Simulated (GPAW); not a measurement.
CuBiSeO (P4/nmm), treated twice.

```
Cu Bi Se O
1.0
     3.94971    0.00000    0.00000
     0.00000    3.94971    0.00000
     0.00000    0.00000    9.06750
Cu Bi Se O
2 2 2 2
Direct
  0.00000 0.00000 0.50000
  0.50000 0.50000 0.50000
  0.00000 0.50000 0.86018
  0.50000 0.00000 0.13982
  0.50000 0.00000 0.67282
  0.00000 0.50000 0.32718
  0.50000 0.50000 0.00000
  0.00000 0.00000 0.00000
```

The cell and positions are those that the Materials Project relaxed with its own functionals (PBE, PBE+U or r2SCAN), kept fixed. Spin-orbit coupling is left out unless a run names it.

The first (GPAW, G0W0 on LDA, PAW, 4×4×2 mesh, 422 bands, screening to 120 eV, Godby-Needs plasmon pole) moved the gap on the mesh from 0.13 eV to 0.71 eV.

Q: What gap does the second give (GPAW, one-shot PBE0 on LDA, PAW, 4×4×2 mesh, static)?

2.22 eV, that is +1.51 eV from the first. A hybrid holds a fixed share of exchange, and no screening is computed.

The 4×4×2 mesh is coarse for this cell, which bears on the long-range parts of exchange and screening.

Measured cost of this study's runs, whether or not they are used above (GPAW, CuBiSeO, 8 atoms, cutoff 600 eV), all on 4 MPI ranks of Intel Xeon Platinum 8488C (Sapphire Rapids), shared host:

| run | level | k-mesh | bands | screening cutoff | frequencies | wall time |
| --- | --- | --- | --- | --- | --- | --- |
| SCF | LDA | 6×6×4 | – | – | – | 33 s |
| states at fixed density | LDA | 4×4×2 | 918 | – | – | 3.4 min |
| G0W0 | LDA | 4×4×2 | 422 | 120 eV | plasmon pole | 10 min |
| hybrid levels | PBE0 on LDA | 4×4×2 | – | – | – | 8.5 s |

Each time is that of one step. Some steps read the files of earlier runs, which need not all be listed here.

[Paths, hosts, dates, memory and timing lines, banners, echoed tables and standing remarks are left out of the program output.]

[Logs are printed without paths, hosts, clocks, repeated set-up lines and the standing remarks that a program may print on its own settings, such as how far it seeks lower states.]

[Runs of the session that timed out or met a known fault of the program may be left out.]

[Hosts, paths, dates, database ids (printed as entryN), source tags and the programs' standing remarks are cut or masked in the printed files.]
